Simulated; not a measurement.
```xyz
9
Lattice="4.794 0.000 0.000 -2.397 4.152 0.000 0.000 0.000 6.589" Properties=species:S:1:pos:R:3 pbc="T T T" subject="Effective band structure of NbSi2" method="DFT, r2SCAN, plane-wave PAW, default files, scalar-relativistic (and 1 further level or step)" program="unnamed code" settings_of_one_run="cutoff 500 eV, 12×12×6 k-mesh, Fermi-Dirac occupations, smearing width 0.05 eV, photon energies (21.2, 100, 400, 1486.7, 5414.7) eV, gaussian fwhm 0.2 eV, lorentzian fwhm at zero 0.2 eV, sample temperature 300 K, light linear, emission gaussian fwhm 0.8 eV, DOS k mesh 12×12×8, DOS method tetrahedron, spectral half width 0.1 eV, supercell matrix ([2, 1, 0], [-1, 1, 0], [0, 0, 1]), primitive lattice ([2.397, -1.383909, 0.0], [0.0, 2.767817, 0.0], [0.0, 0.0, 6.589]) Å, paw" cost="2 runs, 74 s in all on 4 threads of AMD EPYC 7B13 (Zen 3), shared host (the runs of this entry)" notes="The database entry behind the starting cell is an old determination (1941)." least_gap_of_the_main_run_on_its_meshes_and_path="under 0.05 eV or none" weight_of_the_stored_levels_near_the_edges_6_ev_each_way_at_most_held_by_levels_of_under_half_a_state="73 %, in 17.8 levels a point" strongest_listed_peak_within_13_ev_of_the_zero_at_1486p7_ev="2.3 eV binding, mostly Nb 4d" strongest_listed_peak_within_13_ev_of_the_zero_at_21p2_ev="2.2 eV binding, mostly Nb 4d" nb_4d_centre_of_the_filled_part="-3.32 eV (4.7 states an atom)"
Nb   -1.198    2.076    2.196
Nb    1.198    2.076    4.393
Nb    2.397    0.000    0.000
Si    1.201    0.693    2.196
Si   -1.196    3.458    4.393
Si    2.397    2.765    0.000
Si    1.196    3.458    2.196
Si    3.593    0.693    4.393
Si    0.000    1.387    0.000
```

[Logs are printed without paths, hosts, clocks, repeated set-up lines and the standing remarks that a program may print on its own settings, such as how far it seeks lower states.]

[Hosts, paths, dates, database ids (printed as entryN), source tags and the programs' standing remarks are cut or masked in the printed files.]

[Maps of the electrostatic potential energy from the program leave out the sawtooth potential of an applied field or a dipole correction, so their vacuum need not be flat; work functions include it.]
